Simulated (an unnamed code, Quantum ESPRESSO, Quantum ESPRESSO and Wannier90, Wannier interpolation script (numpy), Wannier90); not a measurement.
**IrPt: intrinsic spin Hall effect**

Wanted: a Wannier model of IrPt with spin–orbit coupling and its spin Hall conductivity.

Program: Quantum ESPRESSO and Wannier90. Level of theory: PBE, plane waves, spinors with spin–orbit coupling; Wannier interpolation. Results are calculated unless marked as measured.

### Step 1. Set-up

Symmetry: R-3m, No. 166, trigonal system. Conventional cell: a = 2.785 Å, b = 2.785 Å, c = 13.499 Å, α = 90.00°, β = 90.00°, γ = 120.00°. Nearest to Ir lie 6 Pt at 2.77 Å and 6 Ir at 2.78 Å. Nearest to Pt lie 6 Ir at 2.77 Å and 6 Pt at 2.78 Å. Farther neighbours are not listed.

Structure file:

```cif
data_structure
_symmetry_space_group_name_H-M 'R-3m:H'
_symmetry_Int_Tables_number 166
_cell_length_a 2.7848
_cell_length_b 2.7848
_cell_length_c 13.4991
_cell_angle_alpha 90.000
_cell_angle_beta 90.000
_cell_angle_gamma 120.000
_cell_volume 90.66
loop_
_atom_site_label
_atom_site_type_symbol
_atom_site_symmetry_multiplicity
_atom_site_Wyckoff_symbol
_atom_site_fract_x
_atom_site_fract_y
_atom_site_fract_z
_atom_site_occupancy
Ir1 Ir 3 a 0.00000 0.00000 0.00000 1
Pt1 Pt 3 b 0.66667 0.33333 0.83333 1
```

The cell is taken from the Materials Project. The cell comes from a database of computed structures and need not be a phase that has been made.

### Step 2. Self-consistent run

Without spin–orbit coupling the spin Hall conductivity of a non-magnetic crystal vanishes, so the run uses two-component states. It also sets the energy scale for the windows of the Wannier step.

The input, scf.in:

```
&control
  calculation = 'scf', prefix = 'w', outdir = './tmp', pseudo_dir = './pseudo'
/
&system
  ibrav = 0, nat = 2, ntyp = 2
  ecutwfc = 71
  occupations = 'smearing', smearing = 'fd', degauss = 0.003675
  nbnd = 55
  noncolin = .true., lspinorb = .true.
/
&electrons
  conv_thr = 1e-09, mixing_beta = 0.4, mixing_mode = 'plain', electron_maxstep = 100
/
CELL_PARAMETERS angstrom
 1.39242490 0.80391689 4.49969692
 -1.39242490 0.80391689 4.49969692
 0.00000000 -1.60783378 4.49969692
ATOMIC_SPECIES
 Ir 1.0 Ir.upf
 Pt 1.0 Pt.upf
ATOMIC_POSITIONS crystal
 Ir 0.00000000 0.00000000 0.00000000
 Pt 0.50000000 0.50000000 0.50000000
K_POINTS automatic
 9 9 9 0 0 0
```

Started as:

```
$ OMP_NUM_THREADS=1 mpirun -n 2 pw.x -nk 2 -in scf.in > scf.out
```

The program printed:

```text
[excerpt: banner, timings and solver notes left out]
Program PWSCF v.7.5 starts
     bravais-lattice index     =            0
     lattice parameter (alat)  =       9.0297  a.u.
     unit-cell volume          =     203.9455 (a.u.)^3
     number of atoms/cell      =            2
     number of atomic types    =            2
     number of electrons       =        35.00
     number of Kohn-Sham states=           55
     kinetic-energy cutoff     =      71.0000  Ry
     charge density cutoff     =     284.0000  Ry
     scf convergence threshold =      1.0E-09
     mixing beta               =       0.4000
     number of iterations used =            8  plain     mixing
     Exchange-correlation= PBE
                           (   1   4   3   4   0   0   0)
     Non magnetic calculation with spin-orbit
     celldm(1)=   9.029728  celldm(2)=   0.000000  celldm(3)=   0.000000
     celldm(4)=   0.000000  celldm(5)=   0.000000  celldm(6)=   0.000000
     crystal axes: (cart. coord. in units of alat)
               a(1) = (   0.291404   0.168242   0.941689 )
               a(2) = (  -0.291404   0.168242   0.941689 )
               a(3) = (   0.000000  -0.336485   0.941689 )
     reciprocal axes: (cart. coord. in units 2 pi/alat)
               b(1) = (  1.715829  0.990634  0.353974 )
               b(2) = ( -1.715829  0.990634  0.353974 )
               b(3) = (  0.000000 -1.981269  0.353974 )
     PseudoPot. # 1 for Ir read from file:
     ./pseudo/Ir.upf
     Pseudo is Norm-conserving + core correction, Zval = 17.0
     Generated using ONCVPSP code by D. R. Hamann
     PseudoPot. # 2 for Pt read from file:
     ./pseudo/Pt.upf
     Pseudo is Norm-conserving + core correction, Zval = 18.0
     Generated using ONCVPSP code by D. R. Hamann
     atomic species   valence    mass     pseudopotential
     Ir               17.00     1.00000     Ir( 1.00)
     Pt               18.00     1.00000     Pt( 1.00)
     12 Sym. Ops., with inversion, found
   Cartesian axes
     site n.     atom                  positions (alat units)
         1        Ir     tau(   1) = (   0.0000000   0.0000000   0.0000000  )
         2        Pt     tau(   2) = (   0.0000000   0.0000000   1.4125334  )
     number of k points=    85  Fermi-Dirac smearing, width (Ry)=  0.0037
                       cart. coord. in units 2pi/alat
        k(    1) = (   0.0000000   0.0000000   0.0000000), wk =   0.0013717
        k(    2) = (   0.0000000  -0.2201410   0.0393304), wk =   0.0082305
[... cut ...]
   -25.2606 -25.2606 -25.0835 -25.0835 -21.8435 -21.8435 -21.7053 -21.7053
    16.6077  16.6077  16.7502  16.7502  18.1492  18.1492  18.9324  18.9324
    19.7575  19.7575  20.3034  20.3034  21.0541  21.0541  21.5084  21.5084
    22.2511  22.2511  22.8605  22.8605  23.8524  23.8524  24.4672  24.4672
    36.2447  36.2447  37.3963  37.3963  39.5640  39.5640  39.9600  39.9600
    41.0348  41.0348  41.8025  41.8025  43.2697  43.2697  44.1038
          k =-0.0000 0.0000 0.4720 (  2038 PWs)   bands (ev):
   -74.9153 -74.9153 -68.5574 -68.5574 -40.1337 -40.1337 -35.3093 -35.3093
   -25.2271 -25.2271 -24.9746 -24.9746 -21.7913 -21.7913 -21.5803 -21.5803
    15.1385  15.1385  15.7864  15.7864  19.2090  19.2090  19.4345  19.4345
    19.8936  19.8936  20.2626  20.2626  20.6150  20.6150  21.2379  21.2379
    21.8343  21.8343  22.3494  22.3494  22.8913  22.8913  23.4339  23.4339
    36.1329  36.1329  37.8821  37.8821  39.4358  39.4358  40.0862  40.0862
    44.9206  44.9206  45.2201  45.2201  45.7720  45.7721  46.5893
          k =-0.0000 1.7611 0.1573 (  2050 PWs)   bands (ev):
   -74.9129 -74.9129 -68.5538 -68.5538 -40.1414 -40.1414 -35.3200 -35.3200
   -25.2342 -25.2342 -25.0080 -25.0080 -21.8006 -21.8006 -21.6222 -21.6222
    15.7405  15.7405  16.0221  16.0221  18.8698  18.8698  19.1455  19.1455
    19.7625  19.7625  20.3180  20.3180  20.7832  20.7832  21.4328  21.4328
    21.7290  21.7290  22.1684  22.1684  23.3107  23.3107  23.7813  23.7813
    36.9384  36.9384  37.6993  37.6993  40.0074  40.0074  40.5394  40.5394
    42.7246  42.7246  42.9588  42.9588  44.4528  44.4529  44.7664
     the Fermi energy is    23.8005 ev
!    total energy              =    -492.33328501 Ry
     estimated scf accuracy    <          4.2E-11 Ry
     smearing contrib. (-TS)   =      -0.00189901 Ry
     internal energy E=F+TS    =    -492.33138600 Ry
     The total energy is F=E-TS. E is the sum of the following terms:
     one-electron contribution =     -91.19107182 Ry
     hartree contribution      =      69.13170749 Ry
     xc contribution           =     -91.49614530 Ry
     ewald contribution        =    -378.77587637 Ry
     convergence has been achieved in  12 iterations
     XML data file, charge density, pseudopotentials, collected wavefunctions
     Called by init_run:
     Called by electrons:
     Called by c_bands:
     Called by *egterg:
     Called by h_psi:
                                        0.00s GPU  (    1751 calls)
     General routines
     Parallel routines
=------------------------------------------------------------------------------=
   JOB DONE.
=------------------------------------------------------------------------------=
=------------------------------------------------------------------------------=
   JOB DONE.
=------------------------------------------------------------------------------=
```

It took 16 min on 2 MPI ranks of Arm Neoverse N1, shared host.

This step gave:

- Fermi energy: 23.80 eV

The run, held to time reversal, converged; its Fermi energy lies at 23.80 eV on this program's zero.

### Step 3. States along a path

A path that lies mostly off the mesh serves as the test of the interpolation.

The input, bands.in:

```
&control
  calculation = 'bands', prefix = 'w', outdir = './tmp', pseudo_dir = './pseudo', verbosity = 'low'
/
&system
  ibrav = 0, nat = 2, ntyp = 2
  ecutwfc = 71
  occupations = 'smearing', smearing = 'fd', degauss = 0.003675
  nbnd = 55
  noncolin = .true., lspinorb = .true.
/
&electrons
  conv_thr = 1e-09, mixing_beta = 0.4, mixing_mode = 'plain', electron_maxstep = 100, diago_full_acc = .true.
/
CELL_PARAMETERS angstrom
 1.39242490 0.80391689 4.49969692
 -1.39242490 0.80391689 4.49969692
 0.00000000 -1.60783378 4.49969692
ATOMIC_SPECIES
 Ir 1.0 Ir.upf
 Pt 1.0 Pt.upf
ATOMIC_POSITIONS crystal
 Ir 0.00000000 0.00000000 0.00000000
 Pt 0.50000000 0.50000000 0.50000000
K_POINTS crystal_b
6
 0.00000000 0.00000000 0.00000000 10
 0.50000000 0.50000000 0.50000000 10
 0.81205368 0.18794632 0.50000000 10
 0.50000000 -0.18794632 0.18794632 10
 0.50000000 -0.00000000 -0.00000000 10
 0.00000000 0.00000000 0.00000000 10
```

Started as:

```
$ OMP_NUM_THREADS=1 mpirun -n 2 pw.x -nk 2 -in bands.in > bands.out
```

The program printed:

```text
[excerpt: banner, timings and solver notes left out]
[banner, memory and clock lines left out]
     bravais-lattice index     =            0
     lattice parameter (alat)  =       9.0297  a.u.
     unit-cell volume          =     203.9455 (a.u.)^3
     number of atoms/cell      =            2
     number of atomic types    =            2
     number of electrons       =        35.00
     number of Kohn-Sham states=           55
     kinetic-energy cutoff     =      71.0000  Ry
     charge density cutoff     =     284.0000  Ry
     Exchange-correlation= PBE
[...]
-74.9155 -74.9155 -68.5572 -68.5572 -40.1348 -40.1348 -35.3088 -35.3088
   -25.2409 -25.2409 -24.9757 -24.9757 -21.7672 -21.7672 -21.5791 -21.5791
    13.3739  13.3739  16.3037  16.3037  19.1948  19.1948  19.6241  19.6241
    19.8448  19.8448  20.2762  20.2762  20.5917  20.5917  22.4366  22.4366
    22.5368  22.5368  23.1021  23.1021  23.9945  23.9945  24.5917  24.5917
    30.1705  30.1705  37.3645  37.3645  37.8992  37.8992  41.5418  41.5418
    42.4192  42.4192  42.7755  42.7755  43.0620  43.0620  43.2304
     XML data file, pseudopotentials, collected wavefunctions
                                        0.00s GPU  (    1216 calls)
                                        0.00s GPU  (    1216 calls)
```

It took 8.2 min on 2 MPI ranks.

### Step 4. States on the Wannier mesh

This interface needs every point of a uniform mesh, without symmetry, and many empty states for the outer window.

The input, nscf.in:

```
&control
  calculation = 'nscf', prefix = 'w', outdir = './tmp', pseudo_dir = './pseudo', verbosity = 'low'
/
&system
  ibrav = 0, nat = 2, ntyp = 2
  ecutwfc = 71
  occupations = 'smearing', smearing = 'fd', degauss = 0.003675
  nbnd = 90
  noncolin = .true., lspinorb = .true.
  nosym = .true., noinv = .true.
/
&electrons
  conv_thr = 1e-09, mixing_beta = 0.4, mixing_mode = 'plain', electron_maxstep = 100, diago_full_acc = .true.
/
CELL_PARAMETERS angstrom
 1.39242490 0.80391689 4.49969692
 -1.39242490 0.80391689 4.49969692
 0.00000000 -1.60783378 4.49969692
ATOMIC_SPECIES
 Ir 1.0 Ir.upf
 Pt 1.0 Pt.upf
ATOMIC_POSITIONS crystal
 Ir 0.00000000 0.00000000 0.00000000
 Pt 0.50000000 0.50000000 0.50000000
K_POINTS crystal
216
 0.0000000000 0.0000000000 0.0000000000 0.00462963
 0.0000000000 0.0000000000 0.1666666667 0.00462963
 0.0000000000 0.0000000000 0.3333333333 0.00462963
 ... (the rest of the uniform mesh)
```

Started as:

```
$ OMP_NUM_THREADS=1 mpirun -n 2 pw.x -nk 2 -in nscf.in > nscf.out
```

The program printed:

```text
[excerpt: banner, timings and solver notes left out]
[banner, memory and clock lines left out]
     bravais-lattice index     =            0
     lattice parameter (alat)  =       9.0297  a.u.
     unit-cell volume          =     203.9455 (a.u.)^3
     number of atoms/cell      =            2
     number of atomic types    =            2
     number of electrons       =        35.00
     number of Kohn-Sham states=           90
     kinetic-energy cutoff     =      71.0000  Ry
     charge density cutoff     =     284.0000  Ry
[...]
Dense  grid:    16467 G-vectors     FFT dimensions: (  50,  50,  50)
     The potential is recalculated from file :
     ./tmp/w.save/charge-density
     Starting wfcs are   40 randomized atomic wfcs +   50 random wfcs
     Band Structure Calculation
     End of band structure calculation
     Number of k-points >= 100: set verbosity='high' to print the bands.
     the Fermi energy is    23.8139 ev
     (compare with:    23.8005 eV, computed in scf)
     XML data file, pseudopotentials, collected wavefunctions
                                        0.00s GPU  (    5645 calls)
                                        0.00s GPU  (    5645 calls)
```

Elapsed: 64 min, on 2 MPI ranks.

### Step 5. Overlaps, projections and spin matrices

Overlaps between neighbouring points give spreads and the position operator; the spin matrices serve the spin current.

The input, pw2wan.in:

```
&inputpp
  outdir = './tmp', prefix = 'w', seedname = 'w'
  write_mmn = .true., write_amn = .true., write_spn = .true., spn_formatted = .true.
/
```

Started as:

```
$ OMP_NUM_THREADS=1 mpirun -n 2 pw2wannier90.x -in pw2wan.in > pw2wannier90.out
```

The program printed:

```text
[excerpt: banner, timings and solver notes left out]
[banner, memory and clock lines left out]
     Reading nscf_save data
     ./tmp/w.save/
     IMPORTANT: XC functional enforced from input :
     Exchange-correlation= PBE
                           (   1   4   3   4   0   0   0)
     Any further DFT definition will be discarded
     Please, verify this is what you really want
     Reading collected, re-writing distributed wavefunctions
      Spin CASE ( non-collinear )
  Wannier mode is: standalone
  -----------------
  *** Reading nnkp
  -----------------
[...]
0.000000    0.000000    0.000000  1  1  1    1.000000
[... cut ...]
  *** Compute  A projections
  Number of local k points =      216
  AMN calculated
  ---------------
  *** Compute  M
  ---------------
  Number of local k points =      216
  MMN calculated
  ------------------
  *** Compute  Spin
  ------------------
  Number of local k points =      216
  SPIN calculated
  *** Orbital terms are not computed
  *** SHC terms are not computed
  ----------------
  *** Write bands
  ----------------
  *** Plot info is not printed
  *** Parity info is not printed
  ------------
  *** Stop pp
  ------------
     Internal routines:
     Internal routines:
```

Run time: 5.3 min. Hardware: 2 MPI ranks.

### Step 6. Wannier90

The subspace is chosen for smoothness across the zone with the frozen states kept; with no localisation steps the functions are the projections of the trial orbitals on that subspace.

The input, w.win:

```
num_wann = 36
num_bands = 74
exclude_bands = 1-16
dis_win_max = 65.35
dis_froz_max = 26.8
dis_num_iter = 100
dis_conv_tol = 1e-7
dis_mix_ratio = 0.8
num_iter = 0
conv_tol = 1e-6
conv_window = 4
num_print_cycles = 50
guiding_centres = true
spinors = true
spn_formatted = true
write_u_matrices = true
begin projections
f=0.000000,0.000000,0.000000:s;p;d
f=0.500000,0.500000,0.500000:s;p;d
end projections
begin unit_cell_cart
ang
 1.39242490 0.80391689 4.49969692
 -1.39242490 0.80391689 4.49969692
 0.00000000 -1.60783378 4.49969692
end unit_cell_cart
begin atoms_frac
Ir 0.00000000 0.00000000 0.00000000
Pt 0.50000000 0.50000000 0.50000000
end atoms_frac
mp_grid = 6 6 6
begin kpoints
 0.0000000000 0.0000000000 0.0000000000
 0.0000000000 0.0000000000 0.1666666667
 0.0000000000 0.0000000000 0.3333333333
 ... (the rest of the uniform mesh)
end kpoints
```

Started as:

```
$ OMP_NUM_THREADS=1 mpirun -n 2 wannier90.x w > wannier90.out
```

The program printed:

```text
[excerpt: banners, tables of k-points and intermediate centres left out]
                                    SYSTEM
                                    ------
                              Lattice Vectors (Ang)
                    a_1     1.392425   0.803917   4.499697
                    a_2    -1.392425   0.803917   4.499697
                    a_3     0.000000  -1.607834   4.499697
                   Unit Cell Volume:      30.22160  (Ang^3)
                        Reciprocal-Space Vectors (Ang^-1)
                    b_1     2.256203   1.302619   0.465452
                    b_2    -2.256203   1.302619   0.465452
                    b_3     0.000000  -2.605238   0.465452
 *----------------------------------------------------------------------------*
 |   Site       Fractional Coordinate          Cartesian Coordinate (Ang)     |
 +----------------------------------------------------------------------------+
 | ir   1   0.00000   0.00000   0.00000   |    0.00000   0.00000   0.00000    |
 | pt   1   0.50000   0.50000   0.50000   |    0.00000   0.00000   6.74955    |
 *----------------------------------------------------------------------------*
                                ------------
                                K-POINT GRID
[... cut ...]
  WF centre and spread   18  ( -0.000000,  0.000000,  0.000000 )     0.86934165
  WF centre and spread   19  (  0.000000, -0.000000,  6.749545 )     1.91344359
  WF centre and spread   20  ( -0.000000, -0.000000,  6.749545 )     1.91344359
  WF centre and spread   21  ( -0.000000,  0.000000,  6.749545 )     2.18683986
  WF centre and spread   22  ( -0.000000, -0.000000,  6.749545 )     2.18683986
  WF centre and spread   23  (  0.000000, -0.000000,  6.749545 )     2.08396169
  WF centre and spread   24  (  0.000000,  0.000000,  6.749545 )     2.08396169
  WF centre and spread   25  (  0.000000,  0.000000,  6.749545 )     2.08396575
  WF centre and spread   26  (  0.000000, -0.000000,  6.749545 )     2.08396575
  WF centre and spread   27  (  0.000000,  0.000000,  6.749545 )     0.82512032
  WF centre and spread   28  ( -0.000000, -0.000000,  6.749545 )     0.82512032
  WF centre and spread   29  (  0.000000, -0.000000,  6.749545 )     0.83435322
  WF centre and spread   30  ( -0.000000, -0.000000,  6.749545 )     0.83435322
  WF centre and spread   31  ( -0.000000, -0.000000,  6.749545 )     0.83435324
  WF centre and spread   32  (  0.000000, -0.000000,  6.749545 )     0.83435324
  WF centre and spread   33  (  0.000000, -0.000000,  6.749545 )     0.82168625
  WF centre and spread   34  ( -0.000000,  0.000000,  6.749545 )     0.82168625
  WF centre and spread   35  (  0.000000,  0.000000,  6.749545 )     0.82168625
  WF centre and spread   36  ( -0.000000, -0.000000,  6.749545 )     0.82168625
  Sum of centres and spreads (  0.000000,  0.000000,121.491817 )    50.84382201
         Spreads (Ang^2)       Omega I      =    29.574723588
        ================       Omega D      =     0.001541390
                               Omega OD     =    21.267556705
    Final Spread (Ang^2)       Omega Total  =    50.843821683
 Writing checkpoint file w.chk... done
 *---------------------------------------------------------------------------*
 |                               PLOTTING                                    |
 *---------------------------------------------------------------------------*
 *===========================================================================*
 *===========================================================================*
 All done: wannier90 exiting
```

Wannier90's subspace iteration was stopped at its cap, which is common practice; the check of the interpolation is the first test of the model.

This step gave:

```yaml
gauge_invariant_spread: 29.57 Å²
diagonal_spread: 0.001541 Å²
off_diagonal_spread: 21.27 Å²
total_spread: 50.84 Å²
```

(Part 1 of 3 ends here.)

[Logs and program files are shortened in this print: banners, set-up blocks, solver, clock and traceback lines can be left out without a mark of their own.]

[Logs are printed without paths, hosts, clocks, repeated set-up lines and the standing remarks that a program may print on its own settings, such as how far it seeks lower states.]

[Hosts, paths, dates, database ids (printed as entryN), source tags and the programs' standing remarks are cut or masked in the printed files.]

[Where a cell is said to come from a database of computed structures, the database is the Materials Project.]

[Lattice constants of own cells that a recipe calls measured were typed without a cited source.]
